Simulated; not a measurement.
## The substitutional impurity Na_B in BP (F-43m) at charge 0

One charge state (0) of a substitutional impurity in BP (F-43m), run in a cell of 54 host atoms with 1 B taken out and 1 Na put in.

Main program and level: unnamed code; plane-wave PAW DFT, r2SCAN; relaxation and single points of a defect supercell.

## Step 1: The structure

The cell holds 54 atoms: 26 B, 27 P and 1 Na. Cell: a = 9.623 Å, b = 9.623 Å, c = 9.623 Å, α = 60.0°, β = 60.0°, γ = 60.0°. It derives from BP (space group F-43m). Nearest the centre at fractional (0.667, 0.333, 0.667): Na47 at 0.00 Å, P22 at 1.96 Å, P40 at 1.96 Å, P24 at 1.96 Å, P28 at 1.96 Å, B41 at 3.21 Å, B35 at 3.21 Å, B29 at 3.21 Å.

Coordinates:

```xyz
54
Lattice="0.0000 6.8046 6.8046 6.8046 0.0000 6.8046 6.8046 6.8046 0.0000" Properties=species:S:1:pos:R:3 pbc="T T T"
B     0.0000    0.0000    0.0000
P     3.4023    3.4023    3.4023
B     2.2682    2.2682    0.0000
P     5.6705    5.6705    3.4023
B     4.5364    4.5364    0.0000
P     7.9386    7.9386    3.4023
B     2.2682    0.0000    2.2682
P     5.6705    3.4023    5.6705
B     4.5364    2.2682    2.2682
P     7.9386    5.6705    5.6705
B     6.8046    4.5364    2.2682
P    10.2068    7.9386    5.6705
B     4.5364    0.0000    4.5364
P     7.9386    3.4023    7.9386
B     6.8046    2.2682    4.5364
P    10.2068    5.6705    7.9386
B     9.0727    4.5364    4.5364
P    12.4750    7.9386    7.9386
B     0.0000    2.2682    2.2682
P     3.4023    5.6705    5.6705
B     2.2682    4.5364    2.2682
P     5.6705    7.9386    5.6705
B     4.5364    6.8046    2.2682
P     7.9386   10.2068    5.6705
B     2.2682    2.2682    4.5364
P     5.6705    5.6705    7.9386
B     4.5364    4.5364    4.5364
P     7.9386    7.9386    7.9386
B     6.8046    6.8046    4.5364
P    10.2068   10.2068    7.9386
B     4.5364    2.2682    6.8046
P     7.9386    5.6705   10.2068
B     6.8046    4.5364    6.8046
P    10.2068    7.9386   10.2068
B     9.0727    6.8046    6.8046
P    12.4750   10.2068   10.2068
B     0.0000    4.5364    4.5364
P     3.4023    7.9386    7.9386
B     2.2682    6.8046    4.5364
P     5.6705   10.2068    7.9386
B     4.5364    9.0727    4.5364
P     7.9386   12.4750    7.9386
B     2.2682    4.5364    6.8046
P     5.6705    7.9386   10.2068
B     4.5364    6.8046    6.8046
P     7.9386   10.2068   10.2068
Na    6.8046    9.0727    6.8046
P    10.2068   12.4750   10.2068
B     4.5364    4.5364    9.0727
P     7.9386    7.9386   12.4750
B     6.8046    6.8046    9.0727
P    10.2068   10.2068   12.4750
B     9.0727    9.0727    9.0727
P    12.4750   12.4750   12.4750
```

Screening for the image-charge correction: ε∞ = 9.31, ε0 = 9.42, computed on the host (DFPT, PBEsol, on the r2SCAN cell), and a cell off the functional's own equilibrium shifts the ionic part.

The cell's shortest repeat is 9.6 Å.

## Step 2: Relaxing the atoms, r2SCAN

Random displacements of about 0.05 Å break the site symmetry at the start, so that the relaxation can reach a distorted minimum if there is one. Forces are taken on a 2×2×2 shifted mesh.

q0.relax/input.yaml

```yaml
crystal:
  lattice:
    - [0.0, 2.26818541, 2.26818541]
    - [2.26818541, 0.0, 2.26818541]
    - [2.26818541, 2.26818541, 0.0]
  atoms:
    - { symbol: B, position: [0.0, 0.0, 0.0] }
    - { symbol: P, position: [0.75, 0.75, 0.75] }
  supercell: [3, 3, 3]
  defects: [{ substitution: { at: 46, symbol: Na } }]
basis:
  ecutwfc: 500
  xc_grid: 2
hamiltonian:
  xc: r2scan
  pseudopotentials: { kind: paw, paw: { folder: soft_1 } }
kpoints:
  mp_grid: { grid: [2, 2, 2], shift: [0.5, 0.5, 0.5] }
scf:
  occupations: { method: fixed }
  max_iter: 60
output:
  forces: true
  charged_corrections: { epsilon: 9.31, static_epsilon: 9.42 }
relax:
  f_tol: 0.02
  max_steps: 80
  random_displacement: { amplitude: 0.05, seed: 8037 }
checkpoint:
  write: "../q0.relax.run"
  compress: false
  write_wavefunctions: true
  write_every: 100000
```

Command:

```sh
> dft run input.yaml --threads 4 --pin off --max-ram 7536MiB --backend cpu --events-out ev --progress --plain --runs-dir out
```

Numbers of over 12 decimals in the logs are rounded to 6 here.

Log:

```text
[... repeated set-up lines and file paths are left out, and long positions are rounded to six places ...]
Engine: dft, x86_64-unknown-linux-gnu
Pseudopotentials: kind: paw
Pseudopotential: B, paw, valence charge 3, recommended cutoff 500 eV (meta_gga), soft_1/B.paw
Pseudopotential: P, paw, valence charge 5, recommended cutoff 500 eV (meta_gga), soft_1/P.paw
Pseudopotential: Na, paw, valence charge 9, recommended cutoff 500 eV (meta_gga), soft_1/Na.paw
Functional definition: r2SCAN
  parameter k0 = 0.174
  parameter k1 = 0.065
  parameter a1 = 4.9479
  exchange = r2scan_x(k0 = k0, k1 = k1, a1 = a1)
  correlation = r2scan_c
Crystal: 54 atoms, lattice volume = 630.129 Å³
Basis set: ecut = 500 eV, 16049 PW (Γ), exchange–correlation on 144×144×144 points (8 copies of the dense FFT grid, shifted against one another)
Bands: 165, of which v1, the nominal top of the filled ones, is band 111 counted from 1 (110 counted from 0)
Symmetry: 1 space group operations
k-points: 4 of 8 (time reversal used)
Non-local potential: B, projectors of the file, l = 0: 2, l = 1: 2, l = 2: 1
Non-local potential: P, projectors of the file, l = 0: 2, l = 1: 2, l = 2: 1
Non-local potential: Na, projectors of the file, l = 0: 3, l = 1: 2, l = 2: 1
PAW form: soft (Blöchl's): semilocal exchange-correlation on the pseudo side does not see the compensation charge
PAW frozen core: B, regenerated for the run's functional (the file was generated under x = pbe(κ = 0.804, μ = 0.219515), c = pbe(β = 0.066725))
PAW frozen core: P, regenerated for the run's functional (the file was generated under x = pbe(κ = 0.804, μ = 0.219515), c = pbe(β = 0.066725))
PAW frozen core: Na, regenerated for the run's functional (the file was generated under x = pbe(κ = 0.804, μ = 0.219515), c = pbe(β = 0.066725))
PAW one-centre angular grid: B, 302 points (default); XC on 223 of its mesh's 2233 points in the sphere
PAW one-centre angular grid: P, 302 points (default); XC on 160 Gauss nodes
PAW one-centre angular grid: Na, 302 points (default); XC on 317 of its mesh's 2451 points in the sphere
Initial density: superposition of atomic densities (chi_scale 0.1, normalization cell, long waves kept (reshape's long-wave potential 0.12 eV rms))
Initial wavefunctions: pseudopotential atomic-orbital guess
Functional: x = r2scan, c = r2scan; τ floored in thin density (d = 2e-4 eV/Å³)
SCF iter   1: F=—  HF=-26079.783868 eV  |F-HF|=—  |Δ(HF+E_count)|=         —  Δρ=8.53e-2  dr2=5.65e1  dr2_τ=5.37e0  ethr=3.10e-3  ⟨swp⟩=5.5  Hψ=2413  notcnv=0  defer=208
preconditioner: auto → Resta (q_TF=auto, 2.293 Å⁻¹)  ε∞=4.5  [insulator: Δε(μ)=0.039 eV  Ē_g=11.593 eV  n_scr=136 (ndim 8)  ℏωp=21.6 eV  f_vac=0.000  ε∞_Penn≈4.5]
SCF iter   2: F=—  HF=-26069.598083 eV  |F-HF|=—  |Δ(HF+E_count)|=    1.02e1  Δρ=4.25e-2  dr2=1.13e1  dr2_τ=2.25e-1  ethr=3.10e-3  ⟨swp⟩=4.0  Hψ=1199  notcnv=0  defer=207
SCF iter   3: F=—  HF=-26068.665270 eV  |F-HF|=—  |Δ(HF+E_count)|=   9.33e-1  Δρ=1.32e-2  dr2=2.06e0  dr2_τ=3.28e-2  ethr=3.10e-3  ⟨swp⟩=3.2  Hψ=1146  notcnv=0  defer=203
SCF iter   4: F=—  HF=-26068.774339 eV  |F-HF|=—  |Δ(HF+E_count)|=   1.09e-1  Δρ=9.14e-3  dr2=1.50e0  dr2_τ=3.24e-2  ethr=9.28e-4  ⟨swp⟩=3.8  Hψ=928  notcnv=0  defer=207
SCF iter   5: F=—  HF=-26068.552397 eV  |F-HF|=—  |Δ(HF+E_count)|=   2.22e-1  Δρ=4.67e-3  dr2=3.61e-1  dr2_τ=3.11e-3  ethr=6.74e-4  ⟨swp⟩=2.2  Hψ=600  notcnv=0  defer=208
SCF iter   6: F=—  HF=-26068.617878 eV  |F-HF|=—  |Δ(HF+E_count)|=   6.55e-2  Δρ=9.33e-3  dr2=1.56e0  dr2_τ=1.47e-2  ethr=1.62e-4  ⟨swp⟩=3.8  Hψ=1049  notcnv=0  defer=208  recentre
SCF iter   7: F=—  HF=-26068.524611 eV  |F-HF|=—  |Δ(HF+E_count)|=   9.33e-2  Δρ=3.14e-3  dr2=1.56e-1  dr2_τ=2.12e-3  ethr=1.62e-4  ⟨swp⟩=2.0  Hψ=541  notcnv=0  defer=208
SCF iter   8: F=—  HF=-26068.518824 eV  |F-HF|=—  |Δ(HF+E_count)|=   5.79e-3  Δρ=1.47e-3  dr2=2.98e-2  dr2_τ=5.19e-4  ethr=7.05e-5  ⟨swp⟩=1.8  Hψ=481  notcnv=0  defer=208
SCF iter   9: F=—  HF=-26068.526186 eV  |F-HF|=—  |Δ(HF+E_count)|=   7.36e-3  Δρ=3.03e-3  dr2=1.45e-1  dr2_τ=1.41e-3  ethr=1.34e-5  ⟨swp⟩=3.0  Hψ=503  notcnv=0  defer=208  recentre
SCF iter  10: F=—  HF=-26068.518412 eV  |F-HF|=—  |Δ(HF+E_count)|=   7.77e-3  Δρ=1.61e-3  dr2=3.86e-2  dr2_τ=4.33e-4  ethr=1.34e-5  ⟨swp⟩=2.0  Hψ=489  notcnv=0  defer=208
SCF iter  11: F=—  HF=-26068.517765 eV  |F-HF|=—  |Δ(HF+E_count)|=   6.47e-4  Δρ=2.08e-4  dr2=3.21e-4  dr2_τ=6.88e-5  ethr=1.34e-5  ⟨swp⟩=1.2  Hψ=530  notcnv=0  defer=208
SCF iter  12: F=—  HF=-26068.517591 eV  |F-HF|=—  |Δ(HF+E_count)|=   1.74e-4  Δρ=1.99e-4  dr2=4.69e-4  dr2_τ=5.43e-6  ethr=1.45e-7  ⟨swp⟩=2.0  Hψ=794  notcnv=0  defer=208
SCF iter  13: F=—  HF=-26068.517588 eV  |F-HF|=—  |Δ(HF+E_count)|=   3.28e-6  Δρ=1.27e-4  dr2=2.04e-4  dr2_τ=7.65e-7  ethr=1.45e-7  ⟨swp⟩=1.0  Hψ=476  notcnv=0  defer=208
SCF iter  14: F=-26068.517582 eV  HF=-26068.517585 eV  |F-HF|=2.92e-6  |Δ(HF+E_count)|=   2.90e-6  Δρ=2.18e-5  dr2=5.11e-6  dr2_τ=1.51e-7  ethr=4.50e-9  ⟨swp⟩=4.0  Hψ=1946  notcnv=0
SCF 1 converged in 14 iterations: F = -26068.517582 eV  dr2 = 5.11e-6
  greatest PAW one-centre occupation: 1.003 electrons in one spin orbital (limit 2), on the Na atom at site 46 (counted from 0), in its partial waves of l = 1
relax step   1: F+E_penalty+E_count = -26068.51758233 eV  Δ(F+E_penalty+E_count) = +0.000e0 eV  max|allowed force component| = 6.497e0 eV/Å  Δτ_max = 0.0000 Å  (14 SCF iters, dr2 threshold 1.00e-5 eV, accepted)
[... the SCF cycles and remarks between the steps are left out from here to the last step ...]
relax step   2: F+E_penalty+E_count = -26073.95162739 eV  Δ(F+E_penalty+E_count) = -5.434e0 eV  max|allowed force component| = 2.702e0 eV/Å  Δτ_max = 0.1950 Å  (15 SCF iters, dr2 threshold 1.00e-4 eV, accepted)
relax step   3: F+E_penalty+E_count = -26075.52921696 eV  Δ(F+E_penalty+E_count) = -1.578e0 eV  max|allowed force component| = 6.280e-1 eV/Å  Δτ_max = 0.1891 Å  (30 SCF iters, dr2 threshold 1.00e-4 eV, accepted)
relax step   4: F+E_penalty+E_count = -26075.49781711 eV  Δ(F+E_penalty+E_count) = +3.140e-2 eV  max|allowed force component| = 9.471e-1 eV/Å  Δτ_max = 0.0842 Å  (21 SCF iters, dr2 threshold 2.46e-5 eV, rejected (line search))
relax step   5: F+E_penalty+E_count = -26075.59899619 eV  Δ(F+E_penalty+E_count) = -6.978e-2 eV  max|allowed force component| = 1.696e-1 eV/Å  Δτ_max = 0.0281 Å  (25 SCF iters, accepted)
relax step   6: F+E_penalty+E_count = -26075.60958838 eV  Δ(F+E_penalty+E_count) = -1.059e-2 eV  max|allowed force component| = 1.471e-1 eV/Å  Δτ_max = 0.0221 Å  (13 SCF iters, dr2 threshold 1.80e-6 eV, accepted)
relax step   7: F+E_penalty+E_count = -26075.65373437 eV  Δ(F+E_penalty+E_count) = -4.415e-2 eV  max|allowed force component| = 3.155e-1 eV/Å  Δτ_max = 0.1263 Å  (8 SCF iters, dr2 threshold 1.58e-6 eV, accepted)
relax step   8: F+E_penalty+E_count = -26075.74217608 eV  Δ(F+E_penalty+E_count) = -8.844e-2 eV  max|allowed force component| = 5.343e-1 eV/Å  Δτ_max = 0.1949 Å  (6 SCF iters, dr2 threshold 7.48e-5 eV, accepted)
relax step   9: F+E_penalty+E_count = -26075.82666603 eV  Δ(F+E_penalty+E_count) = -8.449e-2 eV  max|allowed force component| = 3.930e-1 eV/Å  Δτ_max = 0.1947 Å  (5 SCF iters, dr2 threshold 1.00e-4 eV, accepted)
relax step  10: F+E_penalty+E_count = -26075.88778008 eV  Δ(F+E_penalty+E_count) = -6.111e-2 eV  max|allowed force component| = 1.752e-1 eV/Å  Δτ_max = 0.1379 Å  (5 SCF iters, dr2 threshold 8.35e-5 eV, accepted)
relax step  11: F+E_penalty+E_count = -26075.89806853 eV  Δ(F+E_penalty+E_count) = -1.029e-2 eV  max|allowed force component| = 4.491e-2 eV/Å  Δτ_max = 0.0476 Å  (6 SCF iters, dr2 threshold 6.10e-6 eV, accepted)
relax step  12: F+E_penalty+E_count = -26075.89929522 eV  Δ(F+E_penalty+E_count) = -1.227e-3 eV  max|allowed force component| = 2.300e-2 eV/Å  Δτ_max = 0.0075 Å  (6 SCF iters, accepted)
relax step  13: F+E_penalty+E_count = -26075.89963570 eV  Δ(F+E_penalty+E_count) = -3.405e-4 eV  max|allowed force component| = 4.841e-2 eV/Å  Δτ_max = 0.0419 Å  (7 SCF iters, accepted)
relax step  14: F+E_penalty+E_count = -26075.90037406 eV  Δ(F+E_penalty+E_count) = -7.384e-4 eV  max|allowed force component| = 1.935e-2 eV/Å  Δτ_max = 0.0099 Å  (5 SCF iters, dr2 threshold 6.15e-7 eV, accepted)
iter 1 solved again at ethr=1.46e-10 eV; its pass at ethr=3.10e-3 eV (dr2=3.24e-7 eV) is discarded
SCF iter   1: F=—  HF=-26075.900374 eV  |F-HF|=—  |Δ(HF+E_count)|=         —  Δρ=6.32e-6  dr2=3.25e-7  dr2_τ=1.40e-8  ethr=1.46e-10  ⟨swp⟩=1.0  Hψ=1552  notcnv=0  defer=202
SCF iter   2: F=-26075.900374 eV  HF=-26075.900374 eV  |F-HF|=2.38e-8  |Δ(HF+E_count)|=   2.25e-8  Δρ=3.56e-6  dr2=6.24e-8  dr2_τ=3.21e-9  ethr=4.50e-11  ⟨swp⟩=3.2  Hψ=2191  notcnv=0
SCF 15 converged in 2 iterations: F = -26075.900374 eV  dr2 = 6.24e-8
relax step  15: F+E_penalty+E_count = -26075.90037420 eV  Δ(F+E_penalty+E_count) = -1.394e-7 eV  max|allowed force component| = 1.944e-2 eV/Å  Δτ_max = 0.0000 Å  (2 SCF iters, accepted)
NSCF: frozen V_eff on 4 k-points
the band table was solved once a step of the walk had ended and its energy, with any forces and stress, was formed, with the checks that follow a solve (3971 applications of the Hamiltonian). They found nothing against the state; [...]
iter 1 solved again at ethr=2.81e-11 eV; its pass at ethr=3.10e-3 eV (dr2=6.23e-8 eV) is discarded
SCF iter   1: F=—  HF=-26075.900374 eV  |F-HF|=—  |Δ(HF+E_count)|=         —  Δρ=3.56e-6  dr2=6.24e-8  dr2_τ=3.21e-9  ethr=2.81e-11  ⟨swp⟩=1.0  Hψ=1836  notcnv=0
SCF iter   2: F=-26075.900374 eV  HF=-26075.900374 eV  |F-HF|=1.06e-8  |Δ(HF+E_count)|=   1.89e-8  Δρ=2.21e-6  dr2=2.47e-8  dr2_τ=9.38e-10  ethr=2.81e-11  ⟨swp⟩=4.0  Hψ=1572  notcnv=0
SCF 16 converged in 2 iterations: F = -26075.900374 eV  dr2 = 2.47e-8
NSCF: frozen V_eff on 4 k-points
the band table was solved once a step of the walk had ended and its energy, with any forces and stress, was formed, with the checks that follow a solve (2472 applications of the Hamiltonian). They found nothing against the state; [...]
SCF converged after 2 iterations
Free energy (F): -26075.900374 eV
Harris-Foulkes:  -26075.900374 eV  (|F-HF|=1.06e-8)
Internal energy: -26075.900374 eV  (E = F + TS)
E sigma→0 (E₀):  -26075.900374 eV
Fermi energy:    9.913239 eV
--- Per-component energies (eV) ---
  E_band       = 343.148377
  E_kinetic    = 3341.738539
  E_local      = -3100.598631  (includes V_loc(G=0)·N_el)
  E_nonlocal   = 1326.901361
  E_hartree    = 993.527463
  E_xc         = -2749.093054
  E_vxc        = -2961.495280  (∫ρ·V_xc dr)
  E_paw        = -17651.627399  (= ΣΔE_a)
  E_vpaw       = -386.829698  (= ΣTr[D̂ρ^β])
  E_aug_tail   = -0.000034  (compensation charges beyond the density's cutoff)
  E_vtau       = 136.377866  (kinetic-family band-sum trace: ∫τ·v_τ [+ j·A + Jᵃ·Aᵃ] dr)
  E_ewald      = -8233.790113
  E_core_change = -2.958506  (= ΣΔE_core)
  E_smearing   = -0.000000  (= −TS)
  E_closure    = 0.000000  (closes the sum)
  Σ components = -26075.900374   (vs F -26075.900374, Δ=0.00e0)
--- Forces (eV/Å), atoms counted from 1 ---
  atom   1  B     -0.00000411     0.00008423    -0.00106222
  atom   2  P     -0.00607840    -0.00821904    -0.00191535
  [... 19 atoms left out ...]
  atom  22  P      0.00848576     0.00490418     0.01036654
  [... 1 atom left out ...]
  atom  24  P      0.00768702     0.00912526    -0.00024168
  atom  25  B      0.00862226     0.00296393    -0.00814374
  [... 2 atoms left out ...]
  atom  28  P      0.00318776    -0.01420225     0.00203634
  atom  29  B     -0.00174283    -0.00311910    -0.00345421
  [... 5 atoms left out ...]
  atom  35  B      0.00030095     0.00044326     0.00217087
  [... 4 atoms left out ...]
  atom  40  P      0.00743844     0.01275456     0.00260598
  atom  41  B     -0.00508577    -0.00150502    -0.00485554
  [... 3 atoms left out ...]
  atom  45  B     -0.00203931    -0.00324197    -0.00231047
  [... 1 atom left out ...]
  atom  47  Na    -0.01951254     0.00211757    -0.00035818
  [... 7 atoms left out ...]
  max |Σ_I F_I| component: 5.74e-3 eV/Å
--- Band table (eV) ---
  k-point 0: bands = ["-44.5030", "-15.0621", "-15.0319", "-14.9173", [... 157 left out ...] "15.5712", "15.8186", "15.9213", "15.9261"]
  k-point 1: bands = ["-44.5030", "-15.0621", "-15.0319", "-14.9173", [... 157 left out ...] "15.6183", "15.7241", "15.7999", "15.8330"]
  [... further k-points left out ...]
--- Relaxed structure (15 steps of the walk, 14 accepted, 0 SCFs on fresh bases) ---
  F+E_penalty+E_count = -26075.90037420 eV   max|allowed force component| = 1.944e-2 eV/Å
  atoms:
    - { symbol: B, position: [-0.001773, -0.001176, -0.000380] }
    - { symbol: P, position: [0.246881, 0.251316, 0.250231] }
    [... 19 atoms left out ...]
    - { symbol: P, position: [0.585859, 0.251886, 0.585095] }
    [... 1 atom left out ...]
    - { symbol: P, position: [0.559631, 0.230288, 0.968904] }
    - { symbol: B, position: [0.325761, 0.335259, -8.74348647222356e-5] }
    [... 2 atoms left out ...]
    - { symbol: P, position: [0.559926, 0.635558, 0.563441] }
    - { symbol: B, position: [0.338377, 0.332123, 0.665320] }
    [... 5 atoms left out ...]
    - { symbol: B, position: [0.325839, 0.666763, 0.668397] }
    [... 4 atoms left out ...]
    - { symbol: P, position: [1.004141, 0.216932, 0.549770] }
    - { symbol: B, position: [0.663663, 0.003830, 0.665097] }
    [... 3 atoms left out ...]
    - { symbol: B, position: [0.663639, 0.331945, 0.336968] }
    [... 1 atom left out ...]
    - { symbol: Na, position: [0.718312, 0.348971, 0.682419] }
    [... 7 atoms left out ...]
```

Run time: 3.7 min. Hardware: 4 threads of Intel Xeon 6975P-C (Granite Rapids), shared host; peak memory 3.1 GiB.

Step by step:

| step | energy less that of the first step (eV) | largest force component (eV/Å) |
| --- | --- | --- |
| 1 | 0.0000 | 6.4975 |
| 2 | -5.4340 | 2.7019 |
| 3 | -7.0116 | 0.6280 |
| 4 | -6.9802 | 0.9471 |
| 5 | -7.0814 | 0.1696 |
| 6 | -7.0920 | 0.1471 |
| 7 | -7.1362 | 0.3155 |
| 8 | -7.2246 | 0.5343 |
| 9 | -7.3091 | 0.3930 |
| 10 | -7.3702 | 0.1752 |
| 11 | -7.3805 | 0.0449 |
| 12 | -7.3817 | 0.0230 |
| 13 | -7.3821 | 0.0484 |
| 14 | -7.3828 | 0.0193 |
| 15 | -7.3828 | 0.0194 |

Relaxation step 4 was tried and not accepted.

The atoms that moved most (Å, from the sites as typed, ahead of the random displacement):

| atom | dx | dy | dz | length |
| --- | --- | --- | --- | --- |
| P40 | -0.454 | 0.368 | 0.370 | 0.691 |
| Na47 | 0.213 | 0.460 | 0.458 | 0.683 |
| P24 | 0.221 | 0.195 | -0.296 | 0.418 |
| P28 | 0.220 | -0.293 | 0.196 | 0.416 |
| B9 | -0.038 | -0.072 | 0.007 | 0.082 |
| B5 | -0.038 | 0.007 | -0.070 | 0.080 |
| B25 | 0.012 | -0.051 | -0.039 | 0.065 |
| B35 | 0.012 | -0.038 | -0.050 | 0.064 |

The largest force component ends at 0.0194 eV/Å, within the tolerance of 0.02 eV/Å. The energy fell by 7.38 eV, counted from the randomly displaced start.

Neighbours of Na47 at the end:

| atom | distance (Å) |
| --- | --- |
| P40 | 2.329 |
| P24 | 2.371 |
| P28 | 2.371 |
| P22 | 2.576 |
| B11 | 2.626 |
| B43 | 2.805 |
| B53 | 2.806 |
| P42 | 3.128 |
| P46 | 3.130 |
| B5 | 3.150 |
| B9 | 3.152 |

[end of part 1 of 2]

[Logs are printed without paths, hosts, clocks, repeated set-up lines and the standing remarks that a program may print on its own settings, such as how far it seeks lower states.]

[Hosts, paths, dates, database ids (printed as entryN), source tags and the programs' standing remarks are cut or masked in the printed files.]

[A defect's name tells the site on which it was built; relaxed atoms can leave that site.]

[For some hosts the program warned that the k-mesh of the response run may be too coarse for force constants and the static dielectric constant; such warnings are not shown here.]
